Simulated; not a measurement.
# The hydrogen on a lattice site H_F in KF (Fm-3m) at charge −1, part 2 of 3

How does the lattice of KF (Fm-3m) respond to H_F at charge −1, and which states lie at the filling edge? The model is a cell of 54 host atoms with 1 F taken out and 1 H put in.

Plane-wave PAW DFT, PBEsol; relaxation and single points of a defect supercell at fixed charge in a uniform background.

So far: Set-up; Relaxing the atoms, PBEsol.

## Step 3: Levels and charges at this geometry

Level of this step: plane-wave PAW DFT, PBEsol; single point of a charged defect supercell on the structure relaxed with PBEsol; PAW set soft_1.

Defect states can disperse in a cell of this size, so the energy is taken again at a 2×2×2 shifted mesh, on the relaxed structure. This run also reports how far each state near the gap is spread, and the spin density at the nuclei.

The sampling is now a 2×2×2 shifted mesh.

Contents of qm1_M1.point/input.yaml:

```yaml
crystal:
  checkpoint: "../qm1_M1.relax.run"
  host: checkpoint
total_charge: -1
basis:
  ecutwfc: 420
  xc_grid: 2
hamiltonian:
  xc: pbesol
  pseudopotentials: { kind: paw, paw: { folder: soft_1 }, xc_functional: pbe }
kpoints:
  mp_grid: { grid: [2, 2, 2], shift: [0.5, 0.5, 0.5] }
magnetization:
  spin_polarized: true
  initial_magnetization: 1
  spin_locking: { lock_magnetization: hard }
scf:
  occupations: { method: fermi_dirac, width: 0.01 }
  max_iter: 100
output:
  forces: true
  eigenvalues: true
  charged_corrections:
    epsilon: 2.02
    static_epsilon: 6.21
    defect_position: [0.5, 0.5, 0.5]
  eigenstates: { localisation: true }
  populations: true
  efg: {}
  band_densities: [{ bands: [v1, v1] }, { bands: [c1, c1] }]
  write_density: true
  write_potential: true
  volumetric_format: npy
  elf: true
checkpoint:
  read: "../qm1_M1.relax.run"
  write: "../qm1_M1.point.run"
  compress: false
  write_wavefunctions: false
  write_every: 100000
```

Started as:

```sh
$ dft run input.yaml --threads 4 --pin off --max-ram 7536MiB --backend cpu --events-out ev --progress --plain --runs-dir out
```

Numbers of over 12 decimals in the logs are rounded to 6 here.

The log of the run:

```text
[...]
crystal.checkpoint: the structure is that of <dir>, a `relax` run, at its step 4: its result, under pbesol at a charge of -1 e; 54 atoms read, 0 with a starting moment; crystal.structure_sha256 for this input is
[...]
Crystal: 54 atoms, lattice volume = 1009.949 Å³
Basis set: ecut = 420 eV, 19795 PW (Γ), exchange–correlation on 160×160×160 points (8 copies of the dense FFT grid, shifted against one another)
Bands: 268, of which v1, the nominal top of the filled ones, is band 214 counted from 1 (213 counted from 0)
Symmetry: 1 space group operations
[...]
k-points: 4 of 8 (time reversal used)
[...]
Stability of the state it starts from, as read at its close in the collinear treatment: not read negative (Ritz values of 1 − χ₀K, real part plus size of imaginary part, from 1.1 to 1.7, by its mixing steps under no symmetry); [...]
Starting moments: Σ|m| = 1 μB on 54 of 54 sites; this step starts from the density that it was given
[...]
iter 1 solved again at ethr=7.51e-7 eV; its pass at ethr=3.10e-3 eV (dr2=3.21e-3 eV) is discarded
[...]
SCF iter   7: F=-61820.810070 eV  HF=-61820.810070 eV  |F-HF|=9.42e-9  |Δ(HF+E_count)|=   1.73e-7  Δρ=1.02e-6 (↑1.02e-6 ↓7.90e-7)  dr2=2.18e-8  dr2_m=3.46e-10  M=1.000 μB ∫|m|=1.022 μB  ethr=2.34e-11  ⟨swp⟩=18.2  Hψ=16667  notcnv=0
SCF 1 converged in 7 iterations: F = -61820.810070 eV  dr2 = 2.18e-8
[...]
SCF converged after 7 iterations
[...]
Magnetization: 1.0000 μB (214.0000 up, 213.0000 down)
Absolute magnetization: 1.0256 μB (∫|ρ↑−ρ↓|, with the PAW one-centre terms)
[...]
Per-site moments (μB) at R_I (Å): [(0.00476705, 1.093545), (0.00320288, 1.094479), (0.00460474, 1.094007), [... 51 left out ...]
Free energy (F): -61820.810070 eV
[...]
Internal energy: -61820.810070 eV  (E = F + TS)
E sigma→0 (E₀):  -61820.810070 eV
Fermi energy:    7.984993 (↑ 8.353926, ↓ 5.804242) eV
[...]
--- Forces (eV/Å), atoms counted from 1 ---
  atom   1  K     -0.00036316    -0.00020173    -0.00115553
  atom   2  F      0.00449098     0.00352611     0.00340939
  [... 25 atoms left out ...]
  atom  28  H      0.00057280     0.00058854    -0.00060565
  atom  29  K      0.00900506     0.00834203     0.00173730
  atom  30  F      0.01099609     0.01050677     0.02023399
  [... 2 atoms left out ...]
  atom  33  K      0.00854324     0.00409230     0.00863709
  [... 1 atom left out ...]
  atom  35  K     -0.00271925    -0.00763205    -0.00847203
  [... 4 atoms left out ...]
  atom  40  F      0.00021487    -0.00018182     0.00062781
  [... 4 atoms left out ...]
  atom  45  K      0.00330169     0.00853933     0.00730627
  atom  46  F      0.01909567     0.01170501     0.01070983
  atom  47  K     -0.00909554    -0.00258595    -0.00825424
  [... 3 atoms left out ...]
  atom  51  K     -0.00812156    -0.00778550    -0.00390932
  [... 3 atoms left out ...]
  max |Σ_I F_I| component: 6.95e-7 eV/Å
--- PAW observables at the nuclei: V_zz in 10²¹ V/m², potentials from the cell's mean, atoms counted from 1 ---
  [... 54 lines on atoms farther from the defect left out ...]
  atom  28  H  V_zz =    +0.004214   η = 0.0140   by run symmetry: allowed
            electrostatic potential = -41.704781 V   contact ρ = 2.597965 e/Å³   contact ρ_s (e/Å³): all electrons +0.019343, valence +0.019488
  atom  29  K  V_zz =    +0.063130   η = 0.0821   by run symmetry: allowed
[...]
atom  30  F  V_zz =    +0.009465   η = 0.2475   by run symmetry: allowed
[...]
atom  33  K  V_zz =    +0.063075   η = 0.0969   by run symmetry: allowed
[...]
atom  35  K  V_zz =    +0.063027   η = 0.0792   by run symmetry: allowed
[...]
atom  40  F  V_zz =    +0.061668   η = 0.0169   by run symmetry: allowed
[...]
atom  45  K  V_zz =    +0.064837   η = 0.1615   by run symmetry: allowed
[...]
atom  46  F  V_zz =    +0.010328   η = 0.3248   by run symmetry: allowed
[...]
atom  47  K  V_zz =    +0.064808   η = 0.1889   by run symmetry: allowed
[...]
atom  51  K  V_zz =    +0.063332   η = 0.1121   by run symmetry: allowed
[...]
--- Charged-cell corrections in eV (Makov–Payne, q = -1.000 e, ε = 2.020 of the electrons, 6.210 with the ions) ---
[...]
E_corr1          = +1.026070  (monopole, q²α_M/2εL)
  F Makov-Payne    = n/a  (the rows are of the electrons' constant alone; dft place-levels tells what screens the charge)
[...]
--- Band table (eV; the first three rows and the last of 8) ---
[...]
[... further k-points left out ...]
--- Löwdin populations: 54 sites ---
  site symbol       q [e]    m [muB]
     0      K      8.1837     0.0401
     1      F      7.7769     0.0039
  [... 25 atoms left out ...]
    27      H      1.5920     0.0124
    28      K      8.2015     0.0210
    29      F      7.7772     0.0032
  [... 2 atoms left out ...]
    32      K      8.2014     0.0210
  [... 1 atom left out ...]
    34      K      8.2015     0.0210
  [... 4 atoms left out ...]
    39      F      7.7772     0.0034
  [... 4 atoms left out ...]
    44      K      8.2015     0.0210
    45      F      7.7772     0.0032
    46      K      8.2015     0.0210
  [... 3 atoms left out ...]
    50      K      8.2014     0.0210
  [... 3 atoms left out ...]
  spilling = 0.005268 (of n_electrons = 427.000000)
--- Band densities, each state counted as filled ---
  window                                       electrons  max residual (eV)  cut levels
  bands: [v1, v1]                    1.000000 + 1.000000             2.5e-4           0
  bands: [c1, c1]                    1.000000 + 1.000000             3.4e-4           0
```

Elapsed: 3.1 min, on 4 threads of Intel Xeon Platinum 8259CL at 2.50GHz (Skylake/Cascade Lake), shared host; peak memory 5.2 GiB.

The column dr2 measures how far the density is from self-consistency, as an energy; F and HF (Harris–Foulkes) agree once it is small.

Under PBEsol at a 2×2×2 shifted mesh the largest force component on this structure is 0.02 eV/Å.

From eigenstates.tsv, first k-point; energies on the run's zero. The participation number counts the atoms that a state is spread over, of 54; bands count from 0.

```csv
spin,band,energy (eV),occupation,participation,largest share on,share
down,207,1.324,1.00,18.7,F20,0.07
down,208,1.324,1.00,18.4,F2,0.10
down,209,1.324,1.00,18.4,F54,0.10
down,210,1.363,1.00,23.0,F54,0.07
down,211,1.363,1.00,23.0,F2,0.07
down,212,3.760,1.00,1.5,H28,0.81
down,213,7.829,0.00,53.0,F4,0.02
down,214,9.015,0.00,50.0,H28,0.04
down,215,9.373,0.00,22.1,H28,0.13
down,216,9.373,0.00,22.2,H28,0.13
down,217,9.651,0.00,36.0,H28,0.08
up,208,1.319,1.00,18.5,F2,0.10
up,209,1.319,1.00,18.5,F54,0.10
up,210,1.358,1.00,23.1,F54,0.07
up,211,1.358,1.00,23.1,F2,0.07
up,212,3.730,1.00,1.5,H28,0.81
up,213,7.733,1.00,52.9,F4,0.02
up,214,8.931,0.00,51.0,H28,0.04
up,215,9.301,0.00,23.0,H28,0.13
up,216,9.302,0.00,23.1,H28,0.13
up,217,9.580,0.00,39.7,H28,0.07
up,218,9.728,0.00,39.4,K1,0.07
```

Valence electrons by atom (Löwdin), nearest atoms first, with the excess over far atoms of the same element, which can also hold differences between inequivalent host sites (the log counts sites from 0):

```csv
atom,distance from the centre (Å),electrons,excess
H28,0.01,1.592,-
K47,2.69,8.201,0.022
K45,2.69,8.201,0.022
K29,2.69,8.201,0.022
K51,2.69,8.201,0.022
K35,2.69,8.201,0.022
K33,2.70,8.201,0.022
F46,3.74,7.777,0.000
```

The atoms' spheres hold 0.20 of the 1 μB, none over 0.01 μB.

Isotropic hyperfine couplings from the contact spin densities (Fermi contact term with core polarisation, no dipolar part), the largest:

```csv
atom,isotope,distance from the centre (Å),contact spin density (e/Å³),A (MHz)
F2,19F,6.50,0.370,230.9
F54,19F,6.50,0.370,230.7
F42,19F,5.30,0.342,213.0
F6,19F,5.31,0.342,213.0
F18,19F,5.31,0.342,213.0
F38,19F,5.31,0.342,212.9
F50,19F,5.31,0.341,212.9
F14,19F,5.32,0.341,212.9
F4,19F,6.49,0.336,209.3
F8,19F,6.50,0.336,209.2
```

Spin density in the ac plane at fractional y = 0.500, through the centre, with atoms of F and H within 0.45 Å of it.

Values in units of 1e-3 e/Å³, 13 rows by 16 columns, each cell a mean:
```
 1.5  1.0  1.0  1.4  1.5  1.4  0.9  0.8  1.2  1.5  1.5  1.2  0.9  1.2  1.7  1.8
 1.4  0.2  1.4  0.4  1.2  1.3  0.5  1.2  1.1  0.9  1.5  1.0  0.0  0.8  0.7  1.6
 1.6  0.8  0.5 -0.6  0.6  1.2  0.9  0.1  0.5  0.2  1.2  1.3  0.4  0.8  0.1  1.1
 1.5  1.4  1.0  0.6  0.8  1.0  0.9  0.7  0.4  0.5  1.0  1.3  1.4  1.0  0.7  1.2
 1.4  1.1  1.1  1.1  1.0  1.0  0.8  0.6  0.4  0.5  0.9  1.0  1.1  1.3  1.5  1.5
 1.1  0.2  0.5  0.5  0.8  0.7  0.9  1.9  0.9  0.2  0.5  0.5  0.1  0.5  0.9  1.5
 1.4  0.5  2.4 -0.2  0.4  0.5  0.4  3.3  5.4  0.8  0.5  0.6 -0.2  2.3  0.5  1.1
 1.5  1.3  0.6  0.2  0.5  0.6  0.3  0.3  1.1  1.0  0.8  0.9  0.8  0.4  0.3  1.0
 1.5  1.5  1.4  1.3  1.1  1.0  0.7  0.5  0.6  0.8  1.0  1.0  1.1  1.2  1.2  1.4
 1.3  0.6  0.5  1.1  1.4  1.2  0.6  0.2  0.5  0.9  1.0  0.8  0.3  0.5  1.3  1.5
 1.5  0.2  1.3  0.2  1.0  1.4  0.6  0.7  1.0  0.5  1.2  0.9 -0.3  1.1  0.4  1.4
 1.7  1.3  0.4  0.1  0.7  1.5  1.3  0.5  1.0  0.3  1.1  1.4  0.8  0.7  0.2  1.1
 1.8  1.7  1.6  1.2  1.3  1.5  1.5  1.4  1.1  1.1  1.4  1.5  1.6  1.4  1.2  1.5
```
Columns run along a (11.3 Å), rows up along c (11.3 Å). Atoms in or near the plane, at fractional coordinates: F at (0.17, 0.17), F at (0.17, 0.50), F at (0.17, 0.83), F at (0.50, 0.17), H at (0.50, 0.50), F at (0.50, 0.83), F at (0.83, 0.17), F at (0.83, 0.50), F at (0.83, 0.83).

ELF of down spins in the ac plane at fractional y = 0.500, through the centre, with atoms of F and H within 0.45 Å of it. It is the smooth field of the valence electrons, not physical close to the nuclei.

Ten even steps from '0' (0.09 × 1e-1) to '9' (9.99 × 1e-1), each cell a mean:
```
00011000000001100000000011000000
01355420000024553100000355530000
01577763000036777620000477774100
01477677400026766762000377667510
00157777620003676774100047767730
00014677620000257774100003677630
00000233310000002332000000133310
00000000000000000000000000000000
00011000000012210000000011000000
01455420000048886200000355520000
01577763000059999940000477774100
01477677400039999994000377667510
00157777620005999998200147767730
00014677620000489998200003677630
00000233210000014664100000133310
00000000000000000000000000000000
00011000000001100000000011000000
01455420000024553100000355530000
01577763000026777620000477774100
01477677400016766762000377667510
00157777620002676774100047767730
00014677620000257774100003677630
00000233310000002332000000133310
00000000000000000000000000000000
```
Columns run along a (11.3 Å), rows up along c (11.3 Å). Atoms in or near the plane, at fractional coordinates: F at (0.17, 0.17), F at (0.17, 0.50), F at (0.17, 0.83), F at (0.50, 0.17), H at (0.50, 0.50), F at (0.50, 0.83), F at (0.83, 0.17), F at (0.83, 0.50), F at (0.83, 0.83).

ELF in the ac plane at fractional y = 0.500, through the centre, with atoms of F and H within 0.45 Å of it. It is the smooth field of the valence electrons, not physical close to the nuclei.

Ten even steps from '_' (0.11 × 1e-1) to '@' (9.99 × 1e-1), each cell a mean:
```
______....________________....__________________....____________
__..--++++==::__________::==++++--..__________--++++++::________
__..++######**--________::**######**::________==########==..____
__..==####**####==______..**##****##**::______--####****##++..__
____..++########**::______--**##**####==..______==####**####--__
______..==**####**::________::++######==..________--**####**--__
__________..----::..____________::----::____________..::----..__
________________________________________________________________
______....______________..::::..________________....____________
__..--++++==::__________==##%%%%**::__________--++++==::________
__..++######**--________++@@@@@@@@%%==________==########==..____
__..==####**####==______--@@@@@@@@@@@@==______--####****##++..__
____..++########**::______++@@@@@@@@@@##::____..==####**####--__
______..==**####**::________==%%@@@@@@%%::________--**####**--__
__________..----::..__________..==****==..__________..::----..__
________________________________________________________________
______....________________....__________________....____________
__..--++++==::__________::==++++--..__________--++++++::________
__..++######**--________::**######**::________==########==..____
__..==####**####==______..**##****##**::______--####****##++..__
____..++########**..______::**##**####==..______==####**####--__
______..==**####++::________::++######==..________--**####**--__
__________..----::..____________::----::____________..::----..__
________________________________________________________________
```
Columns run along a (11.3 Å), rows up along c (11.3 Å). Atoms in or near the plane, at fractional coordinates: F at (0.17, 0.17), F at (0.17, 0.50), F at (0.17, 0.83), F at (0.50, 0.17), H at (0.50, 0.50), F at (0.50, 0.83), F at (0.83, 0.17), F at (0.83, 0.50), F at (0.83, 0.83).

[end of part 2 of 3]

[Logs are printed without paths, hosts, clocks, repeated set-up lines and the standing remarks that a program may print on its own settings, such as how far it seeks lower states.]

[Hosts, paths, dates, database ids (printed as entryN), source tags and the programs' standing remarks are cut or masked in the printed files.]

[A defect's name tells the site on which it was built; relaxed atoms can leave that site.]

[For some hosts the program warned that the k-mesh of the response run may be too coarse for force constants and the static dielectric constant; such warnings are not shown here.]
